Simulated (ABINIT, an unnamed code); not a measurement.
# A GW chain in ABINIT: PbI2 (P-3m1), part 2 of 3

Wanted: ground state, empty states, screening and self-energy for PbI2 (P-3m1).

ABINIT 10.8.3; PBE and many-body steps on it, plane waves. Known limits of the many-body steps: not at the basis limit; exchange with frozen shells missing; no spin-orbit coupling; coarse k mesh.

So far. Step 2 (Ground state): The gap is direct, at (0.000, 0.000, 0.500).

## 3. Bands along the symmetry lines

Level of this step: DFT, PBE, plane waves, norm-conserving pseudopotentials (ABINIT).

Levels along a band path, at the cheap level, show where the edges lie and whether the meshes to come will hold them.

Contents of run.abi:

```
acell 3*1.0 Angstrom
rprim 
  4.554999999978 0.000000000005 0.000000000000
  -2.277499999993 3.944745714217 0.000000000000
  0.000000000000 0.000000000000 6.977000000000
ntypat 2
znucl 82 53
natom 3
typat 1 2 2
xred 
  0.000000000000 0.000000000000 0.000000000000
  0.333333333333 0.666666666667 0.265000000000
  0.666666666667 0.333333333333 0.735000000000
pp_dirpath "pseudos"
pseudos "Pb.upf, I.upf"
ecut 31
iscf -2
irdden 1
kptopt 0
nkpt 75
kpt 
  0.00000000 0.00000000 0.00000000
  0.06250000 0.00000000 0.00000000
  0.12500000 0.00000000 0.00000000
  0.18750000 0.00000000 0.00000000
  0.25000000 0.00000000 0.00000000
  0.31250000 0.00000000 0.00000000
  0.37500000 0.00000000 0.00000000
  0.43750000 0.00000000 0.00000000
  0.50000000 0.00000000 0.00000000
  0.47916667 0.04166667 0.00000000
  0.45833333 0.08333333 0.00000000
  0.43750000 0.12500000 0.00000000
  0.41666666 0.16666666 0.00000000
  0.39583333 0.20833333 0.00000000
  0.37500000 0.25000000 0.00000000
  0.35416666 0.29166666 0.00000000
  0.33333333 0.33333333 0.00000000
  0.29166666 0.29166666 0.00000000
  0.25000000 0.25000000 0.00000000
  0.20833333 0.20833333 0.00000000
  0.16666666 0.16666666 0.00000000
  0.12500000 0.12500000 0.00000000
  0.08333333 0.08333333 0.00000000
  0.04166667 0.04166667 0.00000000
  0.00000000 0.00000000 0.00000000
  0.00000000 0.00000000 0.06250000
  0.00000000 0.00000000 0.12500000
  0.00000000 0.00000000 0.18750000
  0.00000000 0.00000000 0.25000000
  0.00000000 0.00000000 0.31250000
  0.00000000 0.00000000 0.37500000
  0.00000000 0.00000000 0.43750000
  0.00000000 0.00000000 0.50000000
  0.06250000 0.00000000 0.50000000
  0.12500000 0.00000000 0.50000000
  0.18750000 0.00000000 0.50000000
  0.25000000 0.00000000 0.50000000
  0.31250000 0.00000000 0.50000000
  0.37500000 0.00000000 0.50000000
  0.43750000 0.00000000 0.50000000
  0.50000000 0.00000000 0.50000000
  0.47916667 0.04166667 0.50000000
  0.45833333 0.08333333 0.50000000
  0.43750000 0.12500000 0.50000000
  0.41666666 0.16666666 0.50000000
  0.39583333 0.20833333 0.50000000
  0.37500000 0.25000000 0.50000000
  0.35416666 0.29166666 0.50000000
  0.33333333 0.33333333 0.50000000
  0.29166666 0.29166666 0.50000000
  0.25000000 0.25000000 0.50000000
  0.20833333 0.20833333 0.50000000
  0.16666666 0.16666666 0.50000000
  0.12500000 0.12500000 0.50000000
  0.08333333 0.08333333 0.50000000
  0.04166667 0.04166667 0.50000000
  0.00000000 0.00000000 0.50000000
  0.50000000 0.00000000 0.50000000
  0.50000000 0.00000000 0.43750000
  0.50000000 0.00000000 0.37500000
  0.50000000 0.00000000 0.31250000
  0.50000000 0.00000000 0.25000000
  0.50000000 0.00000000 0.18750000
  0.50000000 0.00000000 0.12500000
  0.50000000 0.00000000 0.06250000
  0.50000000 -0.00000000 0.00000000
  0.33333333 0.33333333 0.50000000
  0.33333333 0.33333333 0.43750000
  0.33333333 0.33333333 0.37500000
  0.33333333 0.33333333 0.31250000
  0.33333333 0.33333333 0.25000000
  0.33333333 0.33333333 0.18750000
  0.33333333 0.33333333 0.12500000
  0.33333333 0.33333333 0.06250000
  0.33333333 0.33333333 0.00000000
istwfk *1
nband 21
nbdbuf 2
tolwfr 1e-08
nstep 40
prtwf 0
prtvol 0
indata_prefix "in"
outdata_prefix "out"
tmpdata_prefix "tmp"
```

Started as:

```
$ OMP_NUM_THREADS=1 mpirun -n 4 abinit run.abi > log
```

Numbers of over 12 decimals in the logs are rounded to 6 here.

Log:

```text
.Version 10.8.3 of ABINIT. v10.8.2 released Aug 2026.

 Symmetries : space group P-3 m 1 (#164); Bravais hP (primitive hexag.)
[... echo of the input left out ...]
== DATASET  1 ==================================================================
-   mpi_nproc: 4, omp_nthreads: 1 (-1 if OMP is not activated)

--- !DatasetInfo
iteration_state: {dtset: 1, }
dimensions: {natom: 3, nkpt: 75, mband: 21, nsppol: 1, nspinor: 1, nspden: 1, mpw: 7018, }
cutoff_energies: {ecut:  31.0, pawecutdg:  -1.0, }
electrons: {nelect:   2.80000000E+01, charge:   0.00000000E+00, occopt:   1.00000000E+00, tsmear:   1.00000000E-02, }

 Real(R)+Recip(G) space primitive vectors, cartesian coordinates (Bohr,Bohr^-1):
 R(1)=  8.6077025  0.0000000  0.0000000  G(1)=  0.1161750  0.0670737  0.0000000
 R(2)= -4.3038513  7.4544890  0.0000000  G(2)=  0.0000000  0.1341474  0.0000000
 R(3)=  0.0000000  0.0000000 13.1846192  G(3)=  0.0000000  0.0000000  0.0758460
 Unit cell volume ucvol=  8.4600459E+02 bohr^3
 Angles (23,13,12)=  9.00000000E+01  9.00000000E+01  1.20000000E+02 degrees

 getcut: wavevector=  0.0000  0.0000  0.0000  ngfft=  45  45  72
         ecut(hartree)=     31.000   => boxcut(ratio)=   2.03948

--- Pseudopotential description ------------------------------------------------
- Pb Generated using ONCVPSP code by D. R. Hamann
- 82.00000  14.00000  171031                  znucl, zion, pspdat
12 -101130 2 -1 1678                          pspcod,pspxc,lmax,lloc,mmax
     nproj     2     2     2
  pspatm : epsatm=   44.51699805
         --- l  ekb(1:nproj) -->
             0    6.252189    1.204459
             1    4.269705    0.573330
             2   -3.257075   -0.848448
 pspatm: atomic psp has been read  and splines computed

- I Generated using ONCVPSP code by D. R. Hamann
- 53.00000   7.00000  171031                  znucl, zion, pspdat
12 -101130 2 -1 1196                          pspcod,pspxc,lmax,lloc,mmax
     nproj     2     2     2
  pspatm : epsatm=   19.17056757
         --- l  ekb(1:nproj) -->
[...]
pspatm: atomic psp has been read  and splines computed

--------------------------------------------------------------------------------

================================================================================
 prteigrs : about to open file out_EIG
 Non-SCF case, kpt    1 (  0.00000  0.00000  0.00000), residuals and eigenvalues=
  3.49E-09  8.01E-09  1.84E-09  2.38E-09  4.49E-09  6.79E-09  2.49E-09  6.32E-09
  6.90E-09  2.51E-09  7.15E-09  6.43E-09  9.70E-09  3.68E-09  8.13E-09  2.28E-09
  3.71E-09  8.51E-09  7.44E-09  9.92E-07  9.87E-09
 -5.4378E-01 -5.4378E-01 -5.4329E-01 -5.4300E-01 -5.4300E-01 -4.0160E-01
 -3.7406E-01 -2.0577E-01  5.1201E-03  1.0159E-02  1.0159E-02  1.3424E-02
  1.3424E-02  2.1775E-02  1.3826E-01  1.7140E-01  1.7140E-01  2.8351E-01
[...]
Non-SCF case, kpt    2 (  0.06250  0.00000  0.00000), residuals and eigenvalues=
[...]
8.06E-09  7.29E-09  6.45E-09  2.73E-08  9.93E-05
[...]
Non-SCF case, kpt   74 (  0.33333  0.33333  0.06250), residuals and eigenvalues=
[...]
Non-SCF case, kpt   75 (  0.33333  0.33333  0.00000), residuals and eigenvalues=
[...]
-3.7122E-01 -2.2817E-01 -4.5193E-02 -4.5193E-02 -3.7775E-02 -1.1822E-02
 -1.1822E-02  2.2222E-02  2.0635E-01  2.0635E-01  2.1645E-01  2.8399E-01
[...]
--- !ResultsGS
iteration_state: {dtset: 1, }
comment   : Summary of ground state results
lattice_vectors:
- [  8.6077025,   0.0000000,   0.0000000, ]
- [ -4.3038513,   7.4544890,   0.0000000, ]
- [  0.0000000,   0.0000000,  13.1846192, ]
lattice_lengths: [   8.60770,    8.60770,   13.18462, ]
lattice_angles: [ 90.000,  90.000, 120.000, ] # degrees, (23, 13, 12)
lattice_volume:   8.4600459E+02
convergence: {deltae:  0.000E+00, res2:  0.000E+00, residm:  9.969E-09, diffor:  0.000E+00, }
etotal    :  -9.63288437E+01
entropy   :   0.00000000E+00
fermie    :   4.77435820E-02
cartesian_stress_tensor: null
pressure_GPa: null
xred      :
- [  0.0000E+00,   0.0000E+00,   0.0000E+00, Pb]
- [  3.3333E-01,   6.6667E-01,   2.6500E-01,  I]
- [  6.6667E-01,   3.3333E-01,   7.3500E-01,  I]
cartesian_forces: null
force_length_stats: {min: null, max: null, mean: null, }

 Integrated electronic density in atomic spheres:
 ------------------------------------------------
 Atom  Sphere_radius  Integrated_density
[...]
================================================================================

 ----iterations are completed or convergence reached----

 Mean square residual over all n,k,spin=   51.763E-10; max=  99.689E-10
 reduced coordinates (array xred) for    3 atoms
[...]
0.333333333333      0.666666666667      0.265000000000
       0.666666666667      0.333333333333      0.735000000000

 cartesian coordinates (angstrom) at end:
    1      0.000000     0.000000     0.000000
    2     -2.67e-12     2.629830     1.848905
    3      2.277500     1.314915     5.128095
 length scales=  1.889726125908  1.889726125908  1.889726125908 bohr
              =  1.000000000000  1.000000000000  1.000000000000 angstroms
 prteigrs : about to open file out_EIG
 Eigenvalues (hartree) for nkpt=  75  k points:
 kpt#   1, nband= 21, wtk=  1.00000, kpt=  0.0000  0.0000  0.0000 (reduced coord)
[...]
kpt#   2, nband= 21, wtk=  1.00000, kpt=  0.0625  0.0000  0.0000 (reduced coord)
[...]
kpt#   3, nband= 21, wtk=  1.00000, kpt=  0.1250  0.0000  0.0000 (reduced coord)
[...]
kpt#  74, nband= 21, wtk=  1.00000, kpt=  0.3333  0.3333  0.0625 (reduced coord)
[...]
0.21588    0.28454    0.31284    0.31284    0.38633
 kpt#  75, nband= 21, wtk=  1.00000, kpt=  0.3333  0.3333  0.0000 (reduced coord)
  -0.54450   -0.54450   -0.54289   -0.54289   -0.54279   -0.37122   -0.37122   -0.22817
  -0.04519   -0.04519   -0.03778   -0.01182   -0.01182    0.02222    0.20635    0.20635
   0.21645    0.28399    0.31208    0.31208    0.38579

== END DATASET(S) ==============================================================
================================================================================

 -outvars: echo values of variables after computation  --------
            nband          21
             nkpt          75
          spgroup         164
 [... the other variables as echoed above ...]

 Calculation completed.
```

This step gave:

```
gap                        : 2.221 eV
k of the valence top       : 0, 0, 0.5
k of the conduction bottom : 0, 0, 0.5
least direct gap           : 2.221 eV
```

The gap is 2.221 eV, as in the run before at this level.

The electronic bands at the labelled points (eV, zero at the top of the highest filled band):

```
    point  band 11  band 12  band 13  band 14  band 15  band 16  band 17  band 18
        Γ    -1.02    -0.93    -0.93    -0.71     2.46     3.37     3.37     6.42
  halfway    -1.72    -0.76    -0.73    -0.23     2.83     3.63     3.74     5.86
        M    -2.10    -1.57    -0.78    -0.38     2.87     3.70     4.75     5.08
  halfway    -2.30    -1.51    -1.30    -0.50     3.60     3.96     4.69     5.56
        K    -2.33    -1.62    -1.62    -0.69     4.32     4.32     4.59     6.43
  halfway    -1.38    -1.31    -0.73    -0.27     3.33     3.53     3.85     6.16
        Γ    -1.02    -0.93    -0.93    -0.71     2.46     3.37     3.37     6.42
  halfway    -1.11    -0.82    -0.82    -0.26     2.34     3.27     3.27     6.53
        A    -1.16    -0.76    -0.76     0.00     2.22     3.17     3.17     6.43
  halfway    -1.55    -1.35    -0.97    -0.44     3.16     3.78     4.02     6.09
        L    -1.73    -1.35    -1.14    -0.66     3.24     3.74     4.17     5.82
  halfway    -2.20    -0.93    -0.85    -0.39     3.37     3.69     3.97     6.37
        H    -2.68    -0.77    -0.77    -0.08     3.37     3.37     4.17     7.07
  halfway    -1.77    -1.18    -1.07    -0.21     3.18     3.89     4.06     6.18
        A    -1.16    -0.76    -0.76     0.00     2.22     3.17     3.17     6.43
jump to L    -1.73    -1.35    -1.14    -0.66     3.24     3.74     4.17     5.82
  halfway    -2.01    -1.13    -0.95    -0.74     3.11     3.93     4.17     5.43
        M    -2.10    -1.57    -0.78    -0.38     2.87     3.70     4.75     5.08
jump to H    -2.68    -0.77    -0.77    -0.08     3.37     3.37     4.17     7.07
  halfway    -2.52    -1.16    -1.16    -0.38     3.83     3.83     4.38     6.66
        K    -2.33    -1.62    -1.62    -0.69     4.32     4.32     4.59     6.43
```

## 4. Empty states on the mesh, 3×3×2 mesh, 81 bands

The sums over transitions need many empty states on a uniform mesh; this step solves for them.

Contents of run.abi:

```
acell 3*1.0 Angstrom
rprim 
  4.554999999978 0.000000000005 0.000000000000
  -2.277499999993 3.944745714217 0.000000000000
  0.000000000000 0.000000000000 6.977000000000
ntypat 2
znucl 82 53
natom 3
typat 1 2 2
xred 
  0.000000000000 0.000000000000 0.000000000000
  0.333333333333 0.666666666667 0.265000000000
  0.666666666667 0.333333333333 0.735000000000
pp_dirpath "pseudos"
pseudos "Pb.upf, I.upf"
ecut 31
ngkpt 3 3 2
nshiftk 1
shiftk 0 0 0
kptopt 1
chksymbreak 0
iscf -2
irdden 1
istwfk *1
nband 81
nbdbuf 6
tolwfr 1e-09
nstep 60
prtvol 0
indata_prefix "in"
outdata_prefix "out"
tmpdata_prefix "tmp"
```

Log:

```text
.Version 10.8.3 of ABINIT. v10.8.2 released Aug 2026.

 Symmetries : space group P-3 m 1 (#164); Bravais hP (primitive hexag.)
[... echo of the input left out ...]
== DATASET  1 ==================================================================
-   mpi_nproc: 4, omp_nthreads: 1 (-1 if OMP is not activated)

--- !DatasetInfo
iteration_state: {dtset: 1, }
dimensions: {natom: 3, nkpt: 6, mband: 81, nsppol: 1, nspinor: 1, nspden: 1, mpw: 7018, }
cutoff_energies: {ecut:  31.0, pawecutdg:  -1.0, }
electrons: {nelect:   2.80000000E+01, charge:   0.00000000E+00, occopt:   1.00000000E+00, tsmear:   1.00000000E-02, }

 Real(R)+Recip(G) space primitive vectors, cartesian coordinates (Bohr,Bohr^-1):
 R(1)=  8.6077025  0.0000000  0.0000000  G(1)=  0.1161750  0.0670737  0.0000000
 R(2)= -4.3038513  7.4544890  0.0000000  G(2)=  0.0000000  0.1341474  0.0000000
 R(3)=  0.0000000  0.0000000 13.1846192  G(3)=  0.0000000  0.0000000  0.0758460
 Unit cell volume ucvol=  8.4600459E+02 bohr^3
 Angles (23,13,12)=  9.00000000E+01  9.00000000E+01  1.20000000E+02 degrees

 getcut: wavevector=  0.0000  0.0000  0.0000  ngfft=  45  45  72
         ecut(hartree)=     31.000   => boxcut(ratio)=   2.03948

--- Pseudopotential description ------------------------------------------------
- Pb Generated using ONCVPSP code by D. R. Hamann
- 82.00000  14.00000  171031                  znucl, zion, pspdat
12 -101130 2 -1 1678                          pspcod,pspxc,lmax,lloc,mmax
     nproj     2     2     2
  pspatm : epsatm=   44.51699805
         --- l  ekb(1:nproj) -->
             0    6.252189    1.204459
             1    4.269705    0.573330
             2   -3.257075   -0.848448
 pspatm: atomic psp has been read  and splines computed

- I Generated using ONCVPSP code by D. R. Hamann
- 53.00000   7.00000  171031                  znucl, zion, pspdat
12 -101130 2 -1 1196                          pspcod,pspxc,lmax,lloc,mmax
     nproj     2     2     2
  pspatm : epsatm=   19.17056757
         --- l  ekb(1:nproj) -->
[...]
pspatm: atomic psp has been read  and splines computed

--------------------------------------------------------------------------------

================================================================================
 prteigrs : about to open file out_EIG
 Non-SCF case, kpt    1 (  0.00000  0.00000  0.00000), residuals and eigenvalues=
  9.29E-11  2.01E-10  1.62E-10  1.19E-10  2.08E-10  4.52E-10  4.18E-10  2.07E-10
  8.63E-10  4.54E-10  8.50E-10  4.31E-10  7.23E-10  6.98E-10  3.77E-10  1.96E-10
  7.47E-10  6.92E-10  2.95E-10  6.37E-10  4.99E-10  6.23E-10  4.11E-10  8.14E-10
[...]
1.35E-04
 -5.4378E-01 -5.4378E-01 -5.4329E-01 -5.4300E-01 -5.4300E-01 -4.0160E-01
 -3.7406E-01 -2.0577E-01  5.1201E-03  1.0159E-02  1.0159E-02  1.3424E-02
  1.3424E-02  2.1775E-02  1.3826E-01  1.7140E-01  1.7140E-01  2.8351E-01
[...]
1.1775E+00  1.1775E+00  1.1923E+00  1.2160E+00  1.2160E+00  1.2185E+00
  1.2185E+00  1.2212E+00  1.2270E+00  1.2504E+00  1.2714E+00  1.2714E+00
[...]
prteigrs : prtvol=0 or 1, do not print more k-points.

--- !ResultsGS
iteration_state: {dtset: 1, }
comment   : Summary of ground state results
lattice_vectors:
- [  8.6077025,   0.0000000,   0.0000000, ]
- [ -4.3038513,   7.4544890,   0.0000000, ]
- [  0.0000000,   0.0000000,  13.1846192, ]
lattice_lengths: [   8.60770,    8.60770,   13.18462, ]
lattice_angles: [ 90.000,  90.000, 120.000, ] # degrees, (23, 13, 12)
lattice_volume:   8.4600459E+02
convergence: {deltae:  0.000E+00, res2:  0.000E+00, residm:  9.989E-10, diffor:  0.000E+00, }
etotal    :  -9.63288437E+01
entropy   :   0.00000000E+00
fermie    :   4.77435820E-02
cartesian_stress_tensor: null
pressure_GPa: null
xred      :
- [  0.0000E+00,   0.0000E+00,   0.0000E+00, Pb]
- [  3.3333E-01,   6.6667E-01,   2.6500E-01,  I]
- [  6.6667E-01,   3.3333E-01,   7.3500E-01,  I]
cartesian_forces: null
force_length_stats: {min: null, max: null, mean: null, }

 Integrated electronic density in atomic spheres:
 ------------------------------------------------
 Atom  Sphere_radius  Integrated_density
[...]
================================================================================

 ----iterations are completed or convergence reached----

 Mean square residual over all n,k,spin=   52.185E-11; max=  99.894E-11
 reduced coordinates (array xred) for    3 atoms
[...]
0.333333333333      0.666666666667      0.265000000000
       0.666666666667      0.333333333333      0.735000000000

 cartesian coordinates (angstrom) at end:
    1      0.000000     0.000000     0.000000
    2     -2.67e-12     2.629830     1.848905
    3      2.277500     1.314915     5.128095
 length scales=  1.889726125908  1.889726125908  1.889726125908 bohr
              =  1.000000000000  1.000000000000  1.000000000000 angstroms
 prteigrs : about to open file out_EIG
 Eigenvalues (hartree) for nkpt=   6  k points:
 kpt#   1, nband= 81, wtk=  0.05556, kpt=  0.0000  0.0000  0.0000 (reduced coord)
[...]
1.16214    1.16214    1.17753    1.17753    1.19231    1.21600    1.21600    1.21845
   1.21845    1.22122    1.22696    1.25035    1.27142    1.27142    1.29899    1.29913
   1.31014
 prteigrs : prtvol=0 or 1, do not print more k-points.

== END DATASET(S) ==============================================================
================================================================================

 -outvars: echo values of variables after computation  --------
            nband          81
             nkpt           6
          spgroup         164
 [... the other variables as echoed above ...]

 Calculation completed.
```

This step gave:

```yaml
gap: 2.221 eV
k_of_the_valence_top: 0, 0, 0.5
k_of_the_conduction_bottom: 0, 0, 0.5
least_direct_gap: 2.221 eV
k_points_computed: 6
lowest_point_of_the_top_converged_band_above_the_valence_top: 32.09 eV
```

On this mesh the gap is 2.221 eV.

[end of part 2 of 3]

[Paths, hosts, dates, memory and timing lines, banners, echoed tables and standing remarks are left out of the program output.]

[Logs are printed without paths, hosts, clocks, repeated set-up lines and the standing remarks that a program may print on its own settings, such as how far it seeks lower states.]

[Runs of the session that timed out or met a known fault of the program may be left out.]

[Hosts, paths, dates, database ids (printed as entryN), source tags and the programs' standing remarks are cut or masked in the printed files.]

[G0W0 gaps are taken among the corrected bands and points alone; a level outside them can change the order at an edge.]

[Where the unnamed code stands beside ABINIT at settings called matched, ABINIT's density can come from a denser mesh and the files from another edition; pairs whose starting gaps differed by over 0.03 eV were left out, so agreement reads better than it is.]
